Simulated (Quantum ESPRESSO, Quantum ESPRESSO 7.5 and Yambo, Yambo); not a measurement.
# How the form of the self-energy moves the gap of ZnSe (Stilleite)

Aim: compare treatments of exchange, screening and correlation for the gap of ZnSe (Stilleite).

Main program and level: Quantum ESPRESSO 7.5 and Yambo 5.3.0; PBE and many-body steps on it, plane waves.

**The experiments to reproduce.**

- Gap 2.695 ± 0.003 eV: excitonic gap from free-exciton PL, not corrected for exciton binding; photoluminescence; 300 K; bulk crystal (Bridgman-grown crystal, polished and etched) (“Alloy Disordering Effects on the Thermal Conductivity and Energy Gap Temperature Dependence of Cd1−xZnxSe Ternary Crystals Grown by the Bridgman Method”, 2023, pmc:10253836).

### Step 1. The structure

Symmetry: F-43m, No. 216, cubic system. The conventional cell has a = 5.668 Å, b = 5.668 Å, c = 5.668 Å, α = 90.00°, β = 90.00°, γ = 90.00°. Nearest to Zn lie 4 Se at 2.45 Å. Se has 4 Zn at 2.45 Å nearest. Farther neighbours and most contacts between anions are not listed.

Structure file:

```cif
data_structure
_symmetry_space_group_name_H-M 'P 1'
_symmetry_Int_Tables_number 1
_cell_length_a 4.0076
_cell_length_b 4.0076
_cell_length_c 4.0076
_cell_angle_alpha 60.000
_cell_angle_beta 60.000
_cell_angle_gamma 60.000
_cell_volume 45.51
loop_
_atom_site_label
_atom_site_type_symbol
_atom_site_fract_x
_atom_site_fract_y
_atom_site_fract_z
_atom_site_occupancy
Zn1 Zn 0.00000 0.00000 0.00000 1
Se2 Se 0.25000 0.25000 0.25000 1
```

The cell and positions come from the Crystallography Open Database and are kept as given unless a step says otherwise.

### Step 2. Empty states on the mesh, 4×4×4 mesh, 310 bands

This step: Quantum ESPRESSO 7.5; DFT, PBE, plane waves, norm-conserving pseudopotentials.

The sums over transitions need many empty states on a uniform mesh; this step solves for them.

Input file pw.in:

```
&control
  calculation = 'nscf'
  prefix = 'x'
  outdir = 'o'
  pseudo_dir = 'pseudo'
/
&system
  ibrav = 0
  nat = 2
  ntyp = 2
  ecutwfc = 78.0
  nbnd = 310
  force_symmorphic = .true.
/
&electrons
  conv_thr = 1e-9
  electron_maxstep = 80
  diago_full_acc = .true.
  diago_thr_init = 5e-6
/
ATOMIC_SPECIES
  Zn 65.38 Zn.upf
  Se 78.971 Se.upf
CELL_PARAMETERS angstrom
  -0.0000000000 2.8338000000 2.8338000000
  2.8338000000 -0.0000000000 2.8338000000
  2.8338000000 2.8338000000 0.0000000000
ATOMIC_POSITIONS crystal
  Zn 0.0000000000 0.0000000000 0.0000000000
  Se 0.2500000000 0.2500000000 0.2500000000
K_POINTS automatic
  4 4 4 0 0 0
```

Launch:

```console
$ OMP_NUM_THREADS=1 mpirun -n 4 pw.x -nk 4 -in pw.in > pw.out
```

What it wrote:

```text
Program PWSCF v.7.5 starts

     This program is part of the open-source Quantum ESPRESSO suite
     for quantum simulation of materials; please cite
         "P. Giannozzi et al., J. Phys.:Condens. Matter 21 395502 (2009);
         "P. Giannozzi et al., J. Phys.:Condens. Matter 29 465901 (2017);
         "P. Giannozzi et al., J. Chem. Phys. 152 154105 (2020);
     in publications or presentations arising from this work. More details at

     Atomic positions and unit cell read from directory:
     o/x.save/

     Message from routine setup:
[...]
68.4274  68.5322  68.5322  68.5877  69.5989  70.1077  72.7406  72.7406
     [... 27 further rows ...]
   196.8278 197.8188 198.0592 198.0763 199.4658 199.4658 199.6684 200.2051
   200.2051 200.9022 201.3716 201.3716 201.4874 201.4874

          k = 0.3536 0.0000 0.0000 (  3591 PWs)   bands (ev):

     [... further k-points ...]

     highest occupied, lowest unoccupied level (ev):     8.3862    9.6743

     XML data file, pseudopotentials, collected wavefunctions

=------------------------------------------------------------------------------=
   JOB DONE.
=------------------------------------------------------------------------------=
```

Run time: 30 s. Hardware: 4 MPI ranks of Arm Neoverse V1, shared host; peak memory 0.6 GiB; 2 min of CPU time.

This step gave:

```yaml
gap: 1.288 eV
k_of_the_valence_top: 0, 0, 0
k_of_the_conduction_bottom: 0, 0, 0
least_direct_gap: 1.288 eV
k_points_computed: 8
lowest_point_of_the_top_converged_band_above_the_valence_top: 189.0182 eV
```

On this mesh the gap is 1.288 eV.

The density comes from a self-consistent run that is not shown.

### Step 3. Conversion and set-up

This step: Yambo 5.3.0; conversion and set-up on PBE, plane waves, norm-conserving pseudopotentials.

The states are converted to the many-body program's format and the q mesh is built.

Launch:

```console
$ (cd o/x.save; p2y > p2y.log; mv SAVE ../..); yambo > setup.log
```

What it wrote:

```text
 Yambo, version 5.3.0

 [02] CORE Variables Setup
 =========================

  [02.01] Unit cells
  ==================

  Cell kind             :  FCC
  Atoms in the cell     :  Zn  Se
  number of Zn atoms    :  1
  number of Se atoms    :  1

  List of atomic masses
  Mass of Zn    :  65.38000
  Mass of Se    :  78.97100

  List of atomic coordinates    : [cc]
  Zn1       :  0.000000  0.000000  0.000000  order 1
  Se1       :  2.677553  2.677553  2.677553  order 2

  Alat factors          :  5.355106  5.355106  5.355106 [a.u.]
  Direct lattice volume :  307.1384 [a.u.]
[...]
==========================================

 IBZ Q-points                                      :   8
 BZ  Q-points                                      :   64

 K/Q-points units:
 rlu = crystal or reduced units; cc = cartesian coordinates; iku = interal k-units

 Q [1]          [rlu]:  0.000000  0.000000  0.000000
 Q [2]          [rlu]:  0.33641E-17  0.33641E-17  0.25000
 Q [3]          [rlu]: -0.67283E-17 -0.67283E-17 -0.50000
[...]
Q [7]          [rlu]:  0.12061E-16 -0.50000     -0.50000
 Q [8]          [rlu]:  0.250000 -0.500000 -0.250000

  [03.01] X indexes
  =================

   [03.01.01] Sigma indexes
   ========================

 [06] Game Over & Game summary
```

### Step 4. G0W0, Godby-Needs plasmon pole

G0W0 replaces the xc potential by the self-energy, built once from these orbitals. Only a window of levels is corrected, while the sums run over the empty bands that the input names.

This step: G0W0 on PBE, plane waves, norm-conserving pseudopotentials.

Input file gw2.in:

```
HF_and_locXC
gw0
dyson
ppa
em1d
rim_cut
RandQpts= 1000000
RandGvec= 1 RL
EXXRLvcs= 78 Ry
VXCRLvcs= 312 Ry
Chimod= "HARTREE"
% BndsRnXp
 1 | 137 |
%
NGsBlkXp= 10.5 Ry
% LongDrXp
 1 | 1 | 1 |
%
% GbndRnge
 1 | 137 |
%
DysSolver= "n"
ExtendOut
PPAPntXp= 27.21138 eV
% QPkrange
 1 | 1 | 17 | 20 |
%
```

Launch:

```console
$ OMP_NUM_THREADS=1 mpirun -n 4 yambo -F gw2.in -J gw2 -C gw2 > gw2.log
```

What it wrote:

```text
 Yambo, version 5.3.0

 [02] CORE Variables Setup
 =========================

  [... cell, symmetries and grids as in the set-up ...]

  [02.05] Energies & Occupations
  ==============================

  [X] === General ===
  [X] Electronic Temperature                        :  0.000000  0.000000 [eV K]
  [X] Bosonic    Temperature                        :  0.000000  0.000000 [eV K]
  [X] Finite Temperature mode                       : no
  [X] El. density                                   :  0.79098E+24 [cm-3]
  [X] Fermi Level                                   :  8.386209 [eV]

  [X] === Gaps and Widths ===
  [X] Conduction Band Min                           :  1.288098 [eV]
  [X] Valence Band Max                              :  0.000000 [eV]
  [X] Filled Bands                                  :  18
  [X] Empty Bands                                   :   19  310
  [X] Direct Gap                                    :  1.288098 [eV]
  [X] Direct Gap localized at k                     :  1
  [X] Indirect Gap                                  :  1.288098 [eV]
  [X] Indirect Gap between kpts                     :  1  1
  [X] Last valence band width                       :  2.657489 [eV]
  [X] 1st conduction band width                     :  4.196724 [eV]

 [03] Transferred momenta grid and indexing
 ==========================================

 IBZ Q-points                                      :   8
 BZ  Q-points                                      :   64

 K/Q-points units:
 rlu = crystal or reduced units; cc = cartesian coordinates; iku = interal k-units

 Q [1]          [rlu]:  0.000000  0.000000  0.000000
 Q [2]          [rlu]:  0.33641E-17  0.33641E-17  0.25000
 Q [3]          [rlu]: -0.67283E-17 -0.67283E-17 -0.50000
 Q [4]          [rlu]: -0.60307E-17  0.25000      0.25000
 Q [5]          [rlu]: -0.10514E-16  0.25000      0.50000
 Q [6]          [rlu]: -0.67283E-17  0.25000     -0.25000
 Q [7]          [rlu]:  0.12061E-16 -0.50000     -0.50000
 Q [8]          [rlu]:  0.250000 -0.500000 -0.250000

 [04] Coloumb potential Random Integration (RIM)
 ===============================================

  [04.01] RIM initialization
  ==========================

  * Diagonal components only detected *

  8 x (sBL volume)        :  0.100952 [a.u.]
  sBZ random points       :  1000000
  Points outside the sBZ  :   7968281
  RL volume               :  0.807617 [a.u.]
  Integrated volume       :  0.810832 [a.u.]

  [04.02] RIM integrals
  =====================

  Gamma point sphere radius             :  0.084461 [a.u.]
  Points outside the sphere             :   800476
  [Int_sBZ(q=0) 1/q^2]*(Vol_sBZ)^(-1/3) =:  7.776341
                                 should be <:  7.795600

  Summary of Coulomb integrals for non-metallic bands |Q|[au] RIM/Bare

  Q [1] 0.100000E-4 0.997530 * Q [2] 0.254029 1.068455
  Q [4] 0.293327 1.068048 * Q [6] 0.414827 1.030576
  Q [5] 0.486428 1.023062 * Q [3] 0.508057 1.020719
  Q [7] 0.586654 1.016898 * Q [8] 0.655899 1.013831

 [WARNING] [Xp] User bands 1-137 break level degeneracy

 [05] Dipoles
 ============

  [05.01] Setup: observables and procedures
  =========================================

 [06] Dynamic Dielectric Matrix (PPA)
 ====================================

 [WR./gw2//ndb.pp]---------------------------------------------------------------
  Brillouin Zone Q/K grids (IBZ/BZ)                :    8   64    8   64
  RL vectors                                       :   4477 [WF]
  Coulomb cutoff potential                         : none
  Electronic Temperature                           :  0.000000 [K]
  Bosonic    Temperature                           :  0.000000 [K]
  PPA    diel. fun.  energies                      : Perdew, Burke & Ernzerhof(X)+Perdew, Burke & Ernzerhof(C)
  wavefunctions                                    : Perdew, Burke & Ernzerhof(X)+Perdew, Burke & Ernzerhof(C)
  Global Gauge                                     : length
  X matrix size                                    :  181
  X band range                                     :    1  137
  X e/h energy range                               : -1.000000 -1.000000 [eV]
  X Time ordering                                  : R
  X Hxc Kernel                                     : HARTREE
  X Drude frequency                                :  0.000000  0.000000
  X poles                                          :  100.0000 [o/o]
  RL vectors in the sum                            :   4477
  [r,Vnl] included                                 : yes
  Field direction                                  :  0.577350E-5  0.577350E-5  0.577350E-5
  BZ energy Double Grid                            : no
  BZ energy DbGd points                            : 0
  BZ Q point size factor                           : -1.000000
  X Optical Averaged directions                    : none

 [07] Local Exchange-Correlation + Non-Local Fock
 ================================================

 [VXC] Plane waves :  28571
 [EXS] Plane waves :   3647

 QP @ state[ 1 ] K range:  1  1
 QP @ state[ 1 ] b range:  17  20

 [xc] Functional : Perdew, Burke & Ernzerhof(X)+Perdew, Burke & Ernzerhof(C)
 [xc] LIBXC used to calculate xc functional
  PP Number of Atomic Species                      :  2
  NLCC RL compoments                               :  28571
  PP Number of Atomic Species                      :  2
  NLCC RL compoments                               :  28571

 [xc] E_xc :  -30.54710 [Ha]
      E_xc :  -61.09419 [Ry]

  Local XC kind (lXC) : Perdew, Burke & Ernzerhof(X)+Perdew, Burke & Ernzerhof(C)
  Non-Local XC kind (nlXC) : Hartree-Fock

  Corrections @ K [1] :  [eV]
 <17|nlXC|17> = -20.37816 -0.17839E-17 <17|lXC|17> = -16.58833 -0.59005E-16
 <18|nlXC|18> = -20.37815  0.39749E-17 <18|lXC|18> = -16.58833  0.94408E-16
 <19|nlXC|19> = -8.956138 -0.11898E-17 <19|lXC|19> = -12.62429 -0.56645E-15
 <20|nlXC|20> = -6.041888  0.10046E-17 <20|lXC|20> = -10.89079 -0.18882E-15

 [08] Dyson equation: Newton solver
 ==================================

  [08.01] G0W0 (W PPA)
  ====================

  [  GW  ] Bands range     :    1  137
  [GW/PPA] G damping       :  0.100000 [eV]

  QP @ state[ 1 ] K range:  1  1
  QP @ state[ 1 ] b range:  17  20

   Sc/G bands                                       :    1  137
   Sc/G damping                                     :  0.100000 ev
   Sc bands terminator                              : no
   Sx RL components                                 :   3647

   QP @ state[ 1 ] K range                          :  1  1
   QP @ state[ 1 ] b range                          :  17  20
   GF energies kind                                 : Perdew, Burke & Ernzerhof(X)+Perdew, Burke & Ernzerhof(C)
   GF WF`s kind                                     : Perdew, Burke & Ernzerhof(X)+Perdew, Burke & Ernzerhof(C)
   Xs energies kind                                 : Perdew, Burke & Ernzerhof(X)+Perdew, Burke & Ernzerhof(C)
   Xs WF`s kind                                     : Perdew, Burke & Ernzerhof(X)+Perdew, Burke & Ernzerhof(C)

 [11] Game Over & Game summary
```

This step gave:

```
G0W0 gap on the points computed              : 2.555 eV
starting gap on the mesh                     : 1.288 eV
k of the valence top                         : 0, 0, 0
k of the conduction bottom                   : 0, 0, 0
least direct G0W0 gap on the computed points : 2.555 eV
Z at the valence top                         : 0.7969
Z at the conduction bottom                   : 0.8130
```

The gap on the mesh goes from 1.29 eV to 2.55 eV, a correction of +1.27 eV.

(Part 1 of 2 ends here.)

[Paths, hosts, dates, memory and timing lines, banners, echoed tables and standing remarks are left out of the program output.]

[Logs are printed without paths, hosts, clocks, repeated set-up lines and the standing remarks that a program may print on its own settings, such as how far it seeks lower states.]

[Runs of the session that timed out or met a known fault of the program may be left out.]

[Hosts, paths, dates, database ids (printed as entryN), source tags and the programs' standing remarks are cut or masked in the printed files.]
